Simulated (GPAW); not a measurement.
# PtSe2 (P-3m1): changed settings of a GW run in GPAW

A base run on PtSe2 (P-3m1), then changed inputs.

Calculated with GPAW 26.7.0; PBE and many-body steps on it, plane waves.

## Step 1: Starting point

Symmetry: P-3m1, No. 164, trigonal system. Conventional cell: a = 3.717 Å, b = 3.717 Å, c = 5.820 Å, α = 90.00°, β = 90.00°, γ = 120.00°. Nearest to Pt lie 6 Se at 2.52 Å. Nearest to Se lie 3 Pt at 2.52 Å. Farther neighbours and most contacts between anions are not listed.

Coordinates:

```cif
data_structure
_symmetry_space_group_name_H-M 'P-3m1'
_symmetry_Int_Tables_number 164
_cell_length_a 3.7173
_cell_length_b 3.7173
_cell_length_c 5.8201
_cell_angle_alpha 90.000
_cell_angle_beta 90.000
_cell_angle_gamma 120.000
_cell_volume 69.65
loop_
_atom_site_label
_atom_site_type_symbol
_atom_site_symmetry_multiplicity
_atom_site_Wyckoff_symbol
_atom_site_fract_x
_atom_site_fract_y
_atom_site_fract_z
_atom_site_occupancy
Pt1 Pt 1 a 0.00000 0.00000 0.00000 1
Se1 Se 2 d 0.66667 0.33333 0.77461 1
```

The cell and positions are those that the Materials Project relaxed with its own functionals (PBE, PBE+U or r2SCAN), kept fixed. Spin-orbit coupling is left out unless a step names it.

## Step 2: Base

This step: GPAW 26.7.0; G0W0 on PBE, plane waves, PAW.

G0W0 replaces the xc potential by the self-energy, built once from these orbitals. Only a window of levels is corrected, while the sums run over the empty bands that the input names.

Contents of run.py:

```python
import json
import numpy as np
from gpaw.mpi import world
from gpaw.response.g0w0 import G0W0

gw = G0W0('full.gpw',
    filename='gw',
    kpts=[0, 3, 14],
    bands=(12, 16),
    ecut=60,
    nbands=73,
    integrate_gamma='WS',
    ppa=True)
gw.calculate()
res = {mode: {k: v for k, v in r.items() if k != 'sigma_eskwn'}
       for mode, r in gw.all_results.items()}

if world.rank == 0:
    with open('result.json', 'w') as f:
        json.dump(res, f, default=lambda x: x.tolist())
```

Command:

```bash
$ mpirun -n 4 gpaw python run.py
```

Numbers of over 12 decimals in the logs are rounded to 6 here.

Log:

```text
Using integrator: PointIntegrator
FrequencyGridDescriptor(from 0.000+0.000j to 0.000+27.211j eV, 2 points)
Nonperiodic BCs:  [False False False]
Using integrator: PointIntegrator
FrequencyGridDescriptor(from 0.000+0.000j to 0.000+27.211j eV, 2 points)
Nonperiodic BCs:  [False False False]
  ___  _ _ _
 |   || | | |
 | | || | | |
 |__ ||_____|
 |___|

BZ k-points: Symmetries present (total): 12

  [... matrices ...]
144 k-points: 6 x 6 x 4 Monkhorst-Pack grid + [1/12,1/12,1/8]
24 k-points in the irreducible part of the Brillouin zone
       k-points in crystal coordinates                weights
   0:     0.00000000    0.00000000    0.00000000          1/144
   1:     0.00000000    0.00000000    0.25000000          2/144
   2:     0.00000000    0.00000000    0.50000000          1/144
   3:     0.16666667    0.00000000   -0.25000000          6/144
   4:     0.16666667    0.00000000    0.00000000          6/144
   5:     0.16666667    0.00000000    0.25000000          6/144
   6:     0.16666667    0.00000000    0.50000000          6/144
   7:     0.33333333   -0.16666667    0.00000000          6/144
   8:     0.33333333   -0.16666667    0.25000000         12/144
   9:     0.33333333   -0.16666667    0.50000000          6/144
          ...
  23:     0.50000000    0.50000000    0.50000000          3/144

Distributing spins, k-points and bands (1 x 3 x 4) over 4 processes
Number of blocks: 1

Quasi particle states:
k-points (IBZ indices): [0, 3, 14]
Band range: (12, 16)
  [... matrices ...]
Computational parameters:
Plane wave cut-off: 60 eV
Number of bands: 73
Coulomb cutoff: None
Broadening: 0.1 eV

fxc modes: GW
Kernel: RPA
Using Godby-Needs plasmon-pole approximation:
  Fitting energy: i*E0, E0 = 1.000 Hartree
Summing all q:

Calculating screened Coulomb potential
No Coulomb truncation
FrequencyGridDescriptor(from 0.000+0.000j to 0.000+27.211j eV, 2 points)
Removing empty qpoint cache files...

Calculating chi0 body with:
    Ground state adapter containing:
    Number of spins: 1
    Number of kpoints: 144
    Number of irreducible kpoints: 24
    Number of completely occupied states: 14
    Number of partially occupied states: 14
    Occupied states memory: 2.5634765625 M / cpu

    Linear response parametrization:
    q_c: [1.3877787807814457e-17, 1.3877787807814457e-17, 0.0]
    Number of frequency points: 2
    Planewave cutoff: 60.0
    Number of bands: 73
    Number of planewaves: 73
    Broadening (eta): 1e-06
    comm.size: 4
    kncomm.size: 4
    blockcomm.size: 1

    Memory estimate of potentially large arrays:
        chi0_wGG: 0.162628 M / cpu
Integrating chi0 body.

Symmetries of q_c:
    Direct symmetries (Uq -> q): 12
    Indirect symmetries (TUq -> q): 0
In total 12 allowed symmetries.

  [... matrices ...]
24 groups of equivalent kpoints. 83.333333% reduction.

Integral kind: response function
Integrating chi0 head and wings.

Symmetries of q_c:
    Direct symmetries (Uq -> q): 12
    Indirect symmetries (TUq -> q): 0
In total 12 allowed symmetries.

  [... matrices ...]
24 groups of equivalent kpoints. 83.333333% reduction.

Integral kind: response function wings

Calculating chi0 body with:
    Ground state adapter containing:
    Number of spins: 1
    Number of kpoints: 144
    Number of irreducible kpoints: 24
    Number of completely occupied states: 14
    Number of partially occupied states: 14
[... the further q-points ...]

Results:
f:      Occupation numbers
eps:     KS-eigenvalues [eV]
vxc:     KS vxc [eV]
exx:     Exact exchange [eV]
sigma:   Self-energies [eV]
dsigma:  Self-energy derivatives
Z:       Renormalization factors
qp:      QP-energies [eV]

k-point 0 (0): (0.000, 0.000, 0.000)                GW
band       f     eps     vxc     exx   sigma  dsigma       Z      qp
                                                                   GW
  12   1.000   5.652 -16.117 -17.651   1.676  -0.269   0.788   5.763
  13   1.000   6.178 -15.665 -16.711   1.229  -0.273   0.785   6.322
  14   0.000   8.427 -20.342 -17.026  -2.250  -0.275   0.784   9.263
  15   0.000   8.427 -20.342 -17.026  -2.251  -0.275   0.784   9.263

k-point 1 (3): (0.167, 0.000, -0.250)                GW
band       f     eps     vxc     exx   sigma  dsigma       Z      qp
                                                                   GW
  12   1.000   5.598 -17.487 -19.408   2.097  -0.270   0.787   5.736
  13   1.000   6.084 -18.100 -19.794   1.953  -0.274   0.785   6.287
[...]
k-point 2 (14): (0.333, 0.333, 0.000)                GW
band       f     eps     vxc     exx   sigma  dsigma       Z      qp
                                                                   GW
[...]
13   1.000   4.774 -21.156 -24.651   3.723  -0.289   0.776   4.951
  14   0.000   6.902 -19.488 -16.338  -2.286  -0.266   0.790   7.585
  15   0.000   6.902 -19.488 -16.338  -2.286  -0.266   0.790   7.585
```

Run time: 89 s. Hardware: 4 MPI ranks of Intel Xeon Platinum 8375C at 2.90GHz (Ice Lake), shared host; peak memory 1.8 GiB.

This step gave:

| Property | Result |
| --- | --- |
| G0W0 gap on the points computed | 1.262 eV |
| least direct G0W0 gap on the computed points | 1.676 eV |
| Z at the valence top | 0.7854 |
| Z at the conduction bottom | 0.7902 |
| starting gap on the mesh | 0.7236 eV |
| k of the valence top | 0, 0, 0 |
| k of the conduction bottom | 0.3333, 0.3333, 0 |

The gap on the mesh goes from 0.72 eV to 1.26 eV, a correction of +0.54 eV.

## Step 3: Treatment of q = 0

run.py: that of step 2 with these lines changed.

```diff
@@ -9,5 +9,5 @@
     bands=(12, 16),
-    ecut=60,
-    nbands=73,
-    integrate_gamma='WS',
+    ecut=80,
+    nbands=113,
+    integrate_gamma='reciprocal',
     ppa=True)
```

Command:

```bash
$ mpirun -n 4 gpaw python run.py
```

Log:

```text
Using integrator: PointIntegrator
FrequencyGridDescriptor(from 0.000+0.000j to 0.000+27.211j eV, 2 points)
Nonperiodic BCs:  [False False False]
Using integrator: PointIntegrator
FrequencyGridDescriptor(from 0.000+0.000j to 0.000+27.211j eV, 2 points)
Nonperiodic BCs:  [False False False]
  ___  _ _ _
 |   || | | |
 | | || | | |
 |__ ||_____|
 |___|

BZ k-points: Symmetries present (total): 12

  [... matrices ...]
144 k-points: 6 x 6 x 4 Monkhorst-Pack grid + [1/12,1/12,1/8]
24 k-points in the irreducible part of the Brillouin zone
       k-points in crystal coordinates                weights
   0:     0.00000000    0.00000000    0.00000000          1/144
   1:     0.00000000    0.00000000    0.25000000          2/144
   2:     0.00000000    0.00000000    0.50000000          1/144
[...]
9:     0.33333333   -0.16666667    0.50000000          6/144
          ...
  23:     0.50000000    0.50000000    0.50000000          3/144

Distributing spins, k-points and bands (1 x 3 x 4) over 4 processes
Number of blocks: 1

Quasi particle states:
k-points (IBZ indices): [0, 3, 14]
Band range: (12, 16)
  [... matrices ...]
Computational parameters:
Plane wave cut-off: 80 eV
Number of bands: 113
Coulomb cutoff: None
Broadening: 0.1 eV

fxc modes: GW
Kernel: RPA
Using Godby-Needs plasmon-pole approximation:
  Fitting energy: i*E0, E0 = 1.000 Hartree
Summing all q:

Calculating screened Coulomb potential
No Coulomb truncation
FrequencyGridDescriptor(from 0.000+0.000j to 0.000+27.211j eV, 2 points)
Removing empty qpoint cache files...

Calculating chi0 body with:
    Ground state adapter containing:
    Number of spins: 1
    Number of kpoints: 144
    Number of irreducible kpoints: 24
    Number of completely occupied states: 14
[...]
comm.size: 4
    kncomm.size: 4
    blockcomm.size: 1

    Memory estimate of potentially large arrays:
        chi0_wGG: 0.376007 M / cpu
Integrating chi0 body.

Symmetries of q_c:
    Direct symmetries (Uq -> q): 12
    Indirect symmetries (TUq -> q): 0
In total 12 allowed symmetries.

  [... matrices ...]
24 groups of equivalent kpoints. 83.333333% reduction.

Integral kind: response function
Integrating chi0 head and wings.

Symmetries of q_c:
    Direct symmetries (Uq -> q): 12
    Indirect symmetries (TUq -> q): 0
In total 12 allowed symmetries.

  [... matrices ...]
24 groups of equivalent kpoints. 83.333333% reduction.

Integral kind: response function wings

Calculating chi0 body with:
    Ground state adapter containing:
    Number of spins: 1
    Number of kpoints: 144
    Number of irreducible kpoints: 24
    Number of completely occupied states: 14
    Number of partially occupied states: 14
[... the further q-points ...]

Results:
f:      Occupation numbers
eps:     KS-eigenvalues [eV]
vxc:     KS vxc [eV]
exx:     Exact exchange [eV]
sigma:   Self-energies [eV]
dsigma:  Self-energy derivatives
Z:       Renormalization factors
qp:      QP-energies [eV]

k-point 0 (0): (0.000, 0.000, 0.000)                GW
band       f     eps     vxc     exx   sigma  dsigma       Z      qp
                                                                   GW
  12   1.000   5.652 -16.117 -17.651   1.396  -0.273   0.786   5.543
  13   1.000   6.178 -15.665 -16.711   0.944  -0.278   0.783   6.099
  14   0.000   8.427 -20.342 -17.026  -2.400  -0.276   0.784   9.145
[...]
k-point 1 (3): (0.167, 0.000, -0.250)                GW
band       f     eps     vxc     exx   sigma  dsigma       Z      qp
                                                                   GW
[...]
k-point 2 (14): (0.333, 0.333, 0.000)                GW
band       f     eps     vxc     exx   sigma  dsigma       Z      qp
                                                                   GW
[...]
14   0.000   6.902 -19.488 -16.338  -2.396  -0.267   0.789   7.497
  15   0.000   6.902 -19.488 -16.338  -2.396  -0.267   0.789   7.497
```

Elapsed: 2.1 min, on 4 MPI ranks; peak memory 1.8 GiB.

This step gave:

- G0W0 gap on the points computed: 1.398 eV
- least direct G0W0 gap on the computed points: 1.759 eV
- Z at the valence top: 0.7828
- Z at the conduction bottom: 0.7890
- starting gap on the mesh: 0.7236 eV
- k of the valence top: 0, 0, 0
- k of the conduction bottom: 0.3333, 0.3333, 0

Against G0W0 in GPAW (6×6×4 mesh, 73 bands, screening to 60 eV, Godby-Needs plasmon pole), the gap moves by +0.136 eV.

## Step 4: Point outside the list

run.py: that of step 3 with these lines changed.

```diff
@@ -7,3 +7,3 @@
     filename='gw',
-    kpts=[0, 3, 14],
+    kpts=[29],
     bands=(12, 16),
@@ -11,3 +11,3 @@
     nbands=113,
-    integrate_gamma='reciprocal',
+    integrate_gamma='WS',
     ppa=True)
```

Command:

```bash
$ mpirun -n 4 gpaw python run.py
```

Log:

```text
Using integrator: PointIntegrator
FrequencyGridDescriptor(from 0.000+0.000j to 0.000+27.211j eV, 2 points)
Nonperiodic BCs:  [False False False]
Using integrator: PointIntegrator
FrequencyGridDescriptor(from 0.000+0.000j to 0.000+27.211j eV, 2 points)
Nonperiodic BCs:  [False False False]
  ___  _ _ _
 |   || | | |
 | | || | | |
 |__ ||_____|
 |___|

--- the script ended with ---
IndexError: index 29 is out of bounds for axis 0 with size 24
```

Elapsed: 13 s, on 4 MPI ranks; peak memory 0.61 GiB.

The run stopped with an error after 13 s.

The program's words: IndexError: index 29 is out of bounds for axis 0 with size 24

The fault put into this input: point outside the list.

## Step 5: Side by side

Times are wall times on 4 MPI ranks of Intel Xeon Platinum 8375C at 2.90GHz (Ice Lake), shared host, good to a factor of about two.

| run | mesh | bands | screening cutoff (eV) | DFT gap (eV) | gap on the mesh (eV) | direct (eV) | time |
| --- | --- | --- | --- | --- | --- | --- | --- |
| base | 6×6×4 | 73 | 60 | 0.724 | 1.262 | 1.676 | 89 s |
| treatment of q = 0 | 6×6×4 | 113 | 80 | 0.724 | 1.398 | 1.759 | 2.1 min |

## Step 6: Summary of results

* base: 1.262 eV
* treatment of q = 0: 1.398 eV
* known limits: not at the basis limit; no spin polarisation; d states lean on the start; no spin-orbit coupling; coarse k mesh

In words: Treatment of q = 0: +0.136 eV against base (keys changed: ecut_chi, nbands and integrate_gamma; the shift is their joint effect). Bands and cutoff are finite, so the gap is not at the basis limit. The miss can reach some tenths of an eV and take either sign; the mesh is an error of its own. These stock PAW sets were not made for GW; the filled d or f shell of Se lies in the frozen core, which bears on start and correction. In the G0W0 runs levels were corrected at 3 k points alone, so a gap called «on the mesh» is the least over those, and an edge elsewhere would be missed. The 6×6×4 mesh is coarse for this cell, which bears on the long-range parts of exchange and screening. The runs have no spin polarisation. For a closed low-spin shell that is the natural state; where a d or f shell is open it is a constraint, and the gap is then not the crystal's own. With d states at the gap, one-shot GW leans hard on its start. The many-body steps are scalar-relativistic: spin-orbit coupling is not in them.

[Paths, hosts, dates, memory and timing lines, banners, echoed tables and standing remarks are left out of the program output.]

[Logs are printed without paths, hosts, clocks, repeated set-up lines and the standing remarks that a program may print on its own settings, such as how far it seeks lower states.]

[Runs of the session that timed out or met a known fault of the program may be left out.]

[Hosts, paths, dates, database ids (printed as entryN), source tags and the programs' standing remarks are cut or masked in the printed files.]
